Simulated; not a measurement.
**hypothetical GdRu2N2: which magnetic order is lowest**

Wanted: the moments of hypothetical GdRu2N2 and the energy of each order that was tried.

Program: an electronic-structure code. Level of theory: PBE with U = 3.6 eV on Gd f and U = 1.2 eV on Ru d; plane-wave spin-polarised DFT, collinear, default PAW files, relaxation of atoms and cell. Results are calculated unless marked as measured.

**1. Set-up**

The structure is tetragonal, space group I4/mmm (No. 139). The conventional cell has a = 3.953 Å, b = 3.953 Å, c = 10.554 Å, α = 90.00°, β = 90.00°, γ = 90.00°. Nearest to Gd lie 8 N at 3.19 Å. Nearest to N lie 4 Ru at 2.27 Å and 4 Gd at 3.19 Å. Ru has 4 N at 2.27 Å nearest. invented: EuP2Os2 (I4/mmm) with N for P, Gd for Eu, Ru for Os. Farther neighbours and most contacts between anions are not listed.

Structure file:

```cif
data_structure
_symmetry_space_group_name_H-M 'I4/mmm'
_symmetry_Int_Tables_number 139
_cell_length_a 3.9526
_cell_length_b 3.9526
_cell_length_c 10.5540
_cell_angle_alpha 90.000
_cell_angle_beta 90.000
_cell_angle_gamma 90.000
_cell_volume 164.88
loop_
_atom_site_label
_atom_site_type_symbol
_atom_site_symmetry_multiplicity
_atom_site_Wyckoff_symbol
_atom_site_fract_x
_atom_site_fract_y
_atom_site_fract_z
_atom_site_occupancy
Gd1 Gd 2 a 0.00000 0.00000 0.00000 1
N1 N 4 e 0.50000 0.50000 0.14482 1
Ru1 Ru 4 d 0.50000 0.00000 0.25000 1
```

**2. A first, coarse relaxation**

Lattice and positions are set free, within the symmetry that the program keeps.

input.yaml reads:

```yaml
crystal:
  lattice:
    - [-1.976278, 1.976278, 5.277022]
    - [1.976278, -1.976278, 5.277022]
    - [1.976278, 1.976278, -5.277022]
  atoms:
    - { symbol: Gd, position: [0.0, 0.0, 0.0], spin: 7.0 }
    - { symbol: "N", position: [0.64481757, 0.64481757, 0.0] }
    - { symbol: "N", position: [0.35518243, 0.35518243, 0.0] }
    - { symbol: Ru, position: [0.25, 0.75, 0.5], spin: 2.0 }
    - { symbol: Ru, position: [0.75, 0.25, 0.5], spin: 2.0 }
magnetization:
  spin_polarized: true
kpoints:
  mp_grid: { grid: [6, 6, 6] }
hamiltonian:
  xc: pbe
  hubbard:
    sites:
      - { species: Gd, l: f, u_eff: 3.6 }
      - { species: Ru, l: d, u_eff: 1.2 }
scf:
  occupations: { method: fermi_dirac, width: 0.1 }
  lower_state_search: "off"
relax:
  adjacent_minimum: "off"
  f_tol: 0.05
  max_steps: 40
  cell: { stress_tol: 0.5 }
```

The run is started by

```
$ dft run input.yaml --threads 2 --pin off --max-ram 5120MiB --backend cpu --events-out ev --progress --plain --runs-dir out
```

Numbers of over 12 decimals in the logs are rounded to 6 here.

The log of the run:

```text
basis.fft_grid_basis auto: the FFT boxes are laid along the combinations [[1, 0, 1], [0, 1, 1], [0, 0, 1]] of the cell's own vectors, 3.953, 3.953 and 5.971 Å long. The dense box has 27×27×40 points. Along the cell's own vectors, as sized, it would have 40×40×40, 2.19 times as many. Of the 16 symmetry operations that the crystal satisfies within crystal.symmetry.tolerance (time reversal apart; of a slab, those that k [...]
Gd: projections on atomic orbitals take those of the free atom [Kr 4d10] 4f7 5s2 5p6 5d1 6s2, of charge +0.00 (hamiltonian.pseudopotentials.projection_atoms); the dataset's partial waves leave at most 2.5e-4 of an orbital's norm unspanned inside its sphere
N: projections on atomic orbitals take those of the free atom [He] 2s2 2p3, of charge +0.00 (hamiltonian.pseudopotentials.projection_atoms); the dataset's partial waves leave at most 9.3e-9 of an orbital's norm unspanned inside its sphere
Ru: projections on atomic orbitals take those of the free atom [Ar 3d10] 4s2 4p6 4d7 5s1, of charge +0.00 (hamiltonian.pseudopotentials.projection_atoms); the dataset's partial waves leave at most 8.1e-6 of an orbital's norm unspanned inside its sphere
Engine: dft, aarch64-unknown-linux-gnu
Pseudopotentials: kind: paw
Pseudopotential: Gd, paw, valence charge 18, recommended cutoff 420 eV (normal), Gd.paw
Pseudopotential: N, paw, valence charge 5, recommended cutoff 420 eV (normal), N.paw
Pseudopotential: Ru, paw, valence charge 16, recommended cutoff 420 eV (normal), Ru.paw
Functional definition: PBE
  parameter kappa = 0.804
  parameter beta = 0.066725
  exchange = pbe_x(kappa = kappa, mu = beta*pi^2/3)
  correlation = pbe_c(beta = beta)
Crystal: 5 atoms, lattice volume = 82.441 Å³
Basis set: ecut = 420 eV, 1605 PW (Γ), FFT grids on a1+a3, a2+a3, a3, exchange–correlation on 54×54×80 points (8 copies of the dense FFT grid, shifted against one another)
Bands: 43, of which v1, the nominal top of the filled ones, is band 30 counted from 1 (29 counted from 0)
Symmetry: 16 space group operations
Space group: I4/mmm (ITA 139), of the structure as read, at distance tolerance 4.4e-5 Å
Magnetic group: BNS 139.531 (UNI 1191), of the structure as read, at distance tolerance 4.4e-5 Å
k-points: 30 of 216
Non-local potential: Gd, projectors of the file, l = 0: 3, l = 1: 2, l = 2: 2, l = 3: 3
Non-local potential: N, projectors of the file, l = 0: 2, l = 1: 2, l = 2: 1
Non-local potential: Ru, projectors of the file, l = 0: 3, l = 1: 2, l = 2: 2, l = 3: 1
PAW form: soft (Blöchl's): semilocal exchange-correlation on the pseudo side does not see the compensation charge
PAW one-centre angular grid: Gd, 590 points (default); XC on 64 Gauss nodes
PAW one-centre angular grid: N, 110 points (default); XC on 64 Gauss nodes
PAW one-centre angular grid: Ru, 590 points (default); XC on 64 Gauss nodes
Initial density: superposition of atomic densities (chi_scale 0.1, normalization cell, long waves kept (reshape's long-wave potential 0.06 eV rms))
Starting moments: Σ|m| = 11 μB on 3 of 5 sites
Initial wavefunctions: pseudopotential atomic-orbital guess
Functional: x = pbe(κ = 0.804, μ = 0.219515), c = pbe(β = 0.066725)
SCF iter   1: F=—  HF=-21884.607533 eV  |F-HF|=—  |Δ(HF+E_count)|=         —  Δρ=5.38e-1 (↑2.60e-1 ↓5.38e-1)  dr2=7.82e2  dr2_m=2.73e1  M=3.775 μB ∫|m|=4.126 μB  β_m=0.30  ethr=3.10e-3  ⟨swp⟩=5.7  Hψ=8416  notcnv=0
preconditioner: auto → Kerker (q_TF=auto, 2.588 Å⁻¹)  [metal: Δε(μ)=0.014 eV  Ē_g=10.636 eV  σ=0.100 eV  W_gap=0.03  n_scr=32 (ndim 8)  ℏωp=26.5 eV  f_vac=0.000  D(μ)=4.28/eV (n_scr^D=32)]
spin=Collinear: Kerker preconditioning applied to the charge; magnetization (m = ρ↑ − ρ↓) channel mixes plain (no charge-response kernel on spin).
[...]
relax step   1: F+E_penalty+E_count = -21853.27095350 eV  Δ(F+E_penalty+E_count) = +0.000e0 eV  max|allowed force component| = 1.759e0 eV/Å  Δτ_max = 0.0000 Å  P = -24.813 GPa  Ω = 82.441 Å³  (19 SCF iters, dr2 threshold 1.00e-7 eV, accepted)
[...]
relax step   2: F+E_penalty+E_count = -21854.55525520 eV  Δ(F+E_penalty+E_count) = -1.284e0 eV  max|allowed force component| = 5.113e-1 eV/Å  Δτ_max = 0.0324 Å  P = -8.250 GPa  Ω = 71.952 Å³  energy of the carried Pulay correction = +1.661e-2 eV  (9 SCF iters, dr2 threshold 5.00e-7 eV, accepted)
[...]
relax step   4: F+E_penalty+E_count = -21854.64859064 eV  Δ(F+E_penalty+E_count) = -1.541e-2 eV  max|allowed force component| = 1.442e-2 eV/Å  Δτ_max = 0.0041 Å  P = -0.169 GPa  Ω = 68.834 Å³  energy of the carried Pulay correction = +2.199e-2 eV  (7 SCF iters, dr2 threshold 5.00e-7 eV, accepted)
[...]
relax step   5: F+E_penalty+E_count = -21854.63541257 eV  Δ(F+E_penalty+E_count) = +1.318e-2 eV  max|allowed force component| = 1.194e-2 eV/Å  Δτ_max = 0.0000 Å  P = -0.350 GPa  Ω = 68.834 Å³  stress off target by 4.45e-1 GPa  SCF on the basis re-selected at this cell (its energy is not comparable with the rows above)  (6 SCF iters)
basis re-selected at this cell: Δ(F+E_penalty+E_count) = +1.318e-2 eV, ΔP = -0.181 GPa vs the last step (what re-selecting the basis moved, of the pressure what is left beyond the Pulay correction that the steps carried, after the strain that the cell walked since its last selection, with what the two solves' SCF thresholds leave and, on support functions, any second-order correction that the steps lacked; it is no measure of the basis error at this ecutwfc). The dense FFT grid was sized anew with the basis: this SCF ran on 25×25×40 points, the steps before it on 27×27×40, so part of this shift can come from that change (see relax.cell in the input reference). [rest of the remark cut]
SCF converged after 6 iterations
Magnetization: 7.4291 μB (33.7145 up, 26.2855 down)
Absolute magnetization: 7.4981 μB (∫|ρ↑−ρ↓|, with the PAW one-centre terms)
Spin contamination: 0.0669 ħ² per cell (⟨S²⟩ above its minimum at these occupations)
Per-site moments (μB) at R_I (Å): [(7.140429, 1.242003), (-0.00588474, 0.872417), (-0.00588474, 0.872417), (0.010906, 0.872417), (0.010906, 0.872417)]
Free energy (F): -21854.635413 eV
Harris-Foulkes:  -21854.635413 eV  (|F-HF|=8.22e-10)
Internal energy: -21854.544884 eV  (E = F + TS)
E sigma→0 (E₀):  -21854.590148 eV
Entropy (-TS):   -0.090529 eV (-18.106 meV/atom)
Fermi energy:    17.958399 eV
--- Per-component energies (eV) ---
  E_band       = -175.183823
  E_kinetic    = 1691.844384
  E_local      = -5580.509969  (includes V_loc(G=0)·N_el)
  E_nonlocal   = 1069.585564
  E_hartree    = 2064.173067
  E_xc         = -734.482611
  E_vxc        = -884.163924  (∫ρ·V_xc dr)
  E_hubbard    = 2.543723  (on-site DFT+U / exact-exchange correction)
  E_vhub       = -16.192937  (the Hubbard potential's part of the band-sum identity)
  E_paw        = -13624.397881  (= ΣΔE_a)
  E_vpaw       = -584.091814  (= ΣTr[D̂ρ^β])
  E_aug_tail   = -0.000210  (compensation charges beyond the density's cutoff)
  E_ewald      = -6743.300951
  E_smearing   = -0.090529  (= −TS)
  E_closure    = 0.000000  (closes the sum)
  Σ components = -21854.635413   (vs F -21854.635413, Δ=0.00e0)
--- Forces (eV/Å), atoms counted from 1 ---
  atom   1  Gd    -0.00000000    -0.00000000    -0.00000000
  atom   2  N     -0.00000000     0.00000000     0.01193853
  atom   3  N      0.00000000     0.00000000    -0.01193853
  atom   4  Ru     0.00000000     0.00000000    -0.00000000
  atom   5  Ru    -0.00000000     0.00000000     0.00000000
  max |Σ_I F_I| component: 2.82e-18 eV/Å
--- Stress (GPa, compression-positive) ---
       -0.444519       0.000000       0.000000
        0.000000      -0.444519      -0.000000
        0.000000      -0.000000      -0.160786
  P = ⅓ Tr σ = -0.3499 GPa (-3.499 kbar)
Occupation matrices written to <dir>
--- Relaxed structure (4 steps of the walk, 4 accepted, 1 SCFs on fresh bases) ---
  F+E_penalty+E_count = -21854.63541257 eV   max|allowed force component| = 1.194e-2 eV/Å   (the final SCF, on the basis selected at the relaxed cell)
  cell:  # Å, volume = 68.8341 Å³
    - [-1.850693, 1.850693, 5.024294]
    - [1.850693, -1.850693, 5.024294]
    - [1.850693, 1.850693, -5.024294]
  atoms:
    - { symbol: Gd, position: [0, 0, 0] }
    - { symbol: N, position: [0.648126, 0.648126, 0] }
    - { symbol: N, position: [0.351874, 0.351874, 0] }
    - { symbol: Ru, position: [0.250000, 0.75, 0.500000] }
    - { symbol: Ru, position: [0.75, 0.250000, 0.500000] }
```

Run time: 36 s. Hardware: 2 threads of Arm Neoverse V2, shared host; peak memory 0.57 GiB; 70 s of CPU time.

Step by step:

| step | energy less that of the first step (eV) | largest force component (eV/Å) | pressure (GPa) | volume (Å³) |
| --- | --- | --- | --- | --- |
| 1 | 0.0000 | 1.7591 | -24.81 | 82.44 |
| 2 | -1.2843 | 0.5113 | -8.25 | 71.95 |
| 3 | -1.3622 | 0.2765 | 4.14 | 67.54 |
| 4 | -1.3776 | 0.0144 | -0.17 | 68.83 |
| 5* | -1.3645 | 0.0119 | -0.35 | 68.83 |

Relaxation steps marked * repeat the geometry before them on a plane-wave basis chosen anew for their cell, so energy and pressure can jump there.

The run keeps the 16 symmetry operations that it works with, so distortions that break them were not tested.

| conventional cell, symmetrised | before | after | change |
| --- | --- | --- | --- |
| a (Å) | 3.953 | 3.701 | -6.4 % |
| b (Å) | 3.953 | 3.701 | -6.4 % |
| c (Å) | 10.554 | 10.049 | -4.8 % |
| volume (Å³/atom) | 16.49 | 13.77 | -16.5 % |

The atoms that moved most (Å, as changes of fractional coordinates times the final cell):

```
atom     dx     dy      dz  length
  N3  0.000  0.000  -0.033   0.033
  N2  0.000  0.000   0.033   0.033
```

The relaxed structure:

```xyz
5
Lattice="-1.8507 1.8507 5.0243 1.8507 -1.8507 5.0243 1.8507 1.8507 -5.0243" Properties=species:S:1:pos:R:3 pbc="T T T"
Gd    0.0000    0.0000    0.0000
N     0.0000    0.0000    6.5127
N     0.0000    0.0000    3.5358
Ru    1.8507    0.0000    2.5121
Ru    0.0000    1.8507    2.5121
```

The relaxation ends with a largest force component of 0.012 eV/Å and a pressure of -0.35 GPa.

**3. Relaxing the structure**

This relaxation starts from the cell in which the run before ended, with a plane-wave basis chosen for that cell.

input.yaml, the sections that differ from step 2:

```yaml
crystal:
  lattice:
    - [-1.85069275, 1.85069275, 5.02429429]
    - [1.85069275, -1.85069275, 5.02429429]
    - [1.85069275, 1.85069275, -5.02429429]
  atoms:
    - { symbol: Gd, position: [0.0, 0.0, 0.0], spin: 7.0 }
    - { symbol: "N", position: [0.64812553, 0.64812553, 0.0] }
    - { symbol: "N", position: [0.35187447, 0.35187447, 0.0] }
    - { symbol: Ru, position: [0.25, 0.75, 0.5], spin: 2.0 }
    - { symbol: Ru, position: [0.75, 0.25, 0.5], spin: 2.0 }
kpoints:
  mp_grid: { grid: [10, 10, 10] }
relax:
  adjacent_minimum: "off"
  f_tol: 0.01
  max_steps: 60
  cell: {}
# magnetization, hamiltonian, scf: as in step 2
```

The log of the run:

```text
[...]
Crystal: 5 atoms, lattice volume = 68.834 Å³
Basis set: ecut = 420 eV, 1349 PW (Γ), FFT grids on a1+a3, a2+a3, a3, exchange–correlation on 50×50×80 points (8 copies of the dense FFT grid, shifted against one another)
Bands: 43, of which v1, the nominal top of the filled ones, is band 30 counted from 1 (29 counted from 0)
Symmetry: 16 space group operations
[...]
k-points: 102 of 1000
[...]
Starting moments: Σ|m| = 11 μB on 3 of 5 sites
[...]
SCF iter   1: F=—  HF=-21881.736164 eV  |F-HF|=—  |Δ(HF+E_count)|=         —  Δρ=5.83e-1 (↑2.82e-1 ↓5.83e-1)  dr2=7.24e2  dr2_m=2.80e1  M=2.908 μB ∫|m|=3.270 μB  β_m=0.30  ethr=3.10e-3  ⟨swp⟩=5.8  Hψ=29610  notcnv=0
[...]
SCF iter  18: F=-21854.641030 eV  HF=-21854.641030 eV  |F-HF|=2.73e-8  |Δ(HF+E_count)|=   4.16e-8  Δρ=5.09e-6 (↑4.72e-6 ↓5.09e-6)  dr2=4.54e-8  dr2_m=9.44e-9  M=7.448 μB ∫|m|=7.507 μB  ethr=1.67e-10  ⟨swp⟩=4.7  Hψ=28765  notcnv=0
SCF 1 converged in 18 iterations: F = -21854.641030 eV  dr2 = 4.54e-8
[...]
relax step   1: F+E_penalty+E_count = -21854.64102989 eV  Δ(F+E_penalty+E_count) = +0.000e0 eV  max|allowed force component| = 4.000e-2 eV/Å  Δτ_max = 0.0000 Å  P = -0.311 GPa  Ω = 68.834 Å³  (18 SCF iters, dr2 threshold 1.00e-7 eV, accepted)
[...]
relax step   2: F+E_penalty+E_count = -21854.64125651 eV  Δ(F+E_penalty+E_count) = -2.266e-4 eV  max|allowed force component| = 6.486e-3 eV/Å  Δτ_max = 0.0019 Å  P = -0.062 GPa  Ω = 68.804 Å³  energy of the carried Pulay correction = +6.025e-5 eV  (5 SCF iters, dr2 threshold 4.07e-7 eV, accepted)
[...]
relax step   4: F+E_penalty+E_count = -21854.64131746 eV  Δ(F+E_penalty+E_count) = +6.114e-5 eV  max|allowed force component| = 4.560e-5 eV/Å  Δτ_max = 0.0007 Å  P = -0.001 GPa  Ω = 68.782 Å³  energy of the carried Pulay correction = +1.042e-4 eV  (5 SCF iters, dr2 threshold 1.09e-8 eV, accepted)
[...]
relax step   5: F+E_penalty+E_count = -21854.64119209 eV  Δ(F+E_penalty+E_count) = +1.254e-4 eV  max|allowed force component| = 2.218e-5 eV/Å  Δτ_max = 0.0000 Å  P = -0.002 GPa  Ω = 68.782 Å³  stress off target by 9.14e-3 GPa  SCF on the basis re-selected at this cell (its energy is not comparable with the rows above)  (5 SCF iters)
[...]
SCF converged after 5 iterations
Magnetization: 7.4499 μB (33.7249 up, 26.2751 down)
Absolute magnetization: 7.5079 μB (∫|ρ↑−ρ↓|, with the PAW one-centre terms)
[...]
Per-site moments (μB) at R_I (Å): [(7.146027, 1.242049), (-0.00423242, 0.871647), (-0.00423242, 0.871647), (0.011658, 0.871647), (0.011658, 0.871647)]
Free energy (F): -21854.641192 eV
[...]
Internal energy: -21854.554107 eV  (E = F + TS)
E sigma→0 (E₀):  -21854.597649 eV
Entropy (-TS):   -0.087086 eV (-17.417 meV/atom)
Fermi energy:    17.987048 eV
[...]
--- Forces (eV/Å), atoms counted from 1 ---
  atom   1  Gd    -0.00000000     0.00000000     0.00000000
  atom   2  N     -0.00000000    -0.00000000     0.00002218
  atom   3  N      0.00000000    -0.00000000    -0.00002218
  atom   4  Ru     0.00000000    -0.00000000     0.00000000
  atom   5  Ru     0.00000000     0.00000000     0.00000000
  max |Σ_I F_I| component: 2.43e-17 eV/Å
--- Stress (GPa, compression-positive) ---
       -0.007116      -0.000000       0.000000
       -0.000000      -0.007116      -0.000000
        0.000000       0.000000       0.009138
  P = ⅓ Tr σ = -0.0017 GPa (-0.017 kbar)
Occupation matrices written to <dir>
--- Relaxed structure (4 steps of the walk, 4 accepted, 1 SCFs on fresh bases) ---
[...]
cell:  # Å, volume = 68.7815 Å³
    - [-1.849608, 1.849608, 5.026348]
    - [1.849608, -1.849608, 5.026348]
    - [1.849608, 1.849608, -5.026348]
  atoms:
    - { symbol: Gd, position: [0, 0, 0] }
    - { symbol: N, position: [0.648356, 0.648356, 0] }
    - { symbol: N, position: [0.351644, 0.351644, 0] }
    - { symbol: Ru, position: [0.250000, 0.75, 0.5] }
    - { symbol: Ru, position: [0.75, 0.250000, 0.5] }
```

The job ended after 80 s (2 threads; peak memory 0.88 GiB).

Little changed from the start: no atom moved by 0.005 Å and no cell edge by 0.1 %.

**4. Run 1 (ferro +++)**

The first start has every moment pointing the same way.

input.yaml, the sections that differ from step 3:

```yaml
crystal:
  lattice:
    - [-1.84960771, 1.84960771, 5.02634835]
    - [1.84960771, -1.84960771, 5.02634835]
    - [1.84960771, 1.84960771, -5.02634835]
  atoms:
    - { symbol: Gd, position: [0.0, 0.0, 0.0], spin: 7.0 }
    - { symbol: "N", position: [0.64835567, 0.64835567, 0.0] }
    - { symbol: "N", position: [0.35164433, 0.35164433, 0.0] }
    - { symbol: Ru, position: [0.25, 0.75, 0.5], spin: 2.0 }
    - { symbol: Ru, position: [0.75, 0.25, 0.5], spin: 2.0 }
scf:
  occupations: { method: fermi_dirac, width: 0.1 }
checkpoint:
  write: ground.run
  compress: false
  write_wavefunctions: false
  write_every: 100000
# magnetization, kpoints, hamiltonian: as in step 3
# relax: removed
```

The log of the run:

```text
[...]
Crystal: 5 atoms, lattice volume = 68.782 Å³
Basis set: ecut = 420 eV, 1333 PW (Γ), FFT grids on a1+a3, a2+a3, a3
Bands: 43, of which v1, the nominal top of the filled ones, is band 30 counted from 1 (29 counted from 0)
Symmetry: 16 space group operations
[...]
k-points: 102 of 1000
[...]
Starting moments: Σ|m| = 11 μB on 3 of 5 sites
[...]
SCF iter   1: F=—  HF=-21863.520806 eV  |F-HF|=—  |Δ(HF+E_count)|=         —  Δρ=1.51e-1 (↑1.51e-1 ↓9.03e-2)  dr2=1.08e2  dr2_m=8.10e-1  M=8.926 μB ∫|m|=9.185 μB  β_m=0.30  ethr=3.10e-3  ⟨swp⟩=5.8  Hψ=29519  notcnv=0
[...]
SCF iter  13: F=-21854.641152 eV  HF=-21854.641152 eV  |F-HF|=2.37e-8  |Δ(HF+E_count)|=   3.23e-9  Δρ=2.42e-6 (↑1.62e-6 ↓2.42e-6)  dr2=3.18e-8  dr2_m=2.74e-10  M=7.450 μB ∫|m|=7.508 μB  ethr=1.67e-10  ⟨swp⟩=1.5  Hψ=20777  notcnv=0
SCF 1 converged in 13 iterations: F = -21854.641152 eV  dr2 = 3.18e-8
[...]
SCF converged after 13 iterations
Magnetization: 7.4499 μB (33.7250 up, 26.2750 down)
Absolute magnetization: 7.5079 μB (∫|ρ↑−ρ↓|, with the PAW one-centre terms)
[...]
Per-site moments (μB) at R_I (Å): [(7.146049, 1.242049), (-0.00422913, 0.871647), (-0.00422913, 0.871647), (0.011654, 0.871647), (0.011654, 0.871647)]
Free energy (F): -21854.641152 eV
[...]
Internal energy: -21854.554068 eV  (E = F + TS)
E sigma→0 (E₀):  -21854.597610 eV
Entropy (-TS):   -0.087084 eV (-17.417 meV/atom)
Fermi energy:    17.987066 eV
[...]
Occupation matrices written to <dir>
```

Elapsed: 25 s, on 2 threads; peak memory 0.83 GiB; 48 s of CPU time.

Site moment by atom:

```csv
atom,site moment (μB)
Gd1,7.15
N2,0.00
N3,0.00
Ru4,0.01
Ru5,0.01
```

The run ends ferromagnetic, with moments up to 7.15 μB; some typed moments fell under 0.15 μB.

(Continued in part 2 of 2.)

[Logs and program files are shortened in this print: banners, set-up blocks, solver, clock and traceback lines can be left out without a mark of their own.]

[Logs are printed without paths, hosts, clocks, repeated set-up lines and the standing remarks that a program may print on its own settings, such as how far it seeks lower states.]

[Hosts, paths, dates, database ids (printed as entryN), source tags and the programs' standing remarks are cut or masked in the printed files.]

[Where a cell is said to come from a database of computed structures, the database is the Materials Project.]
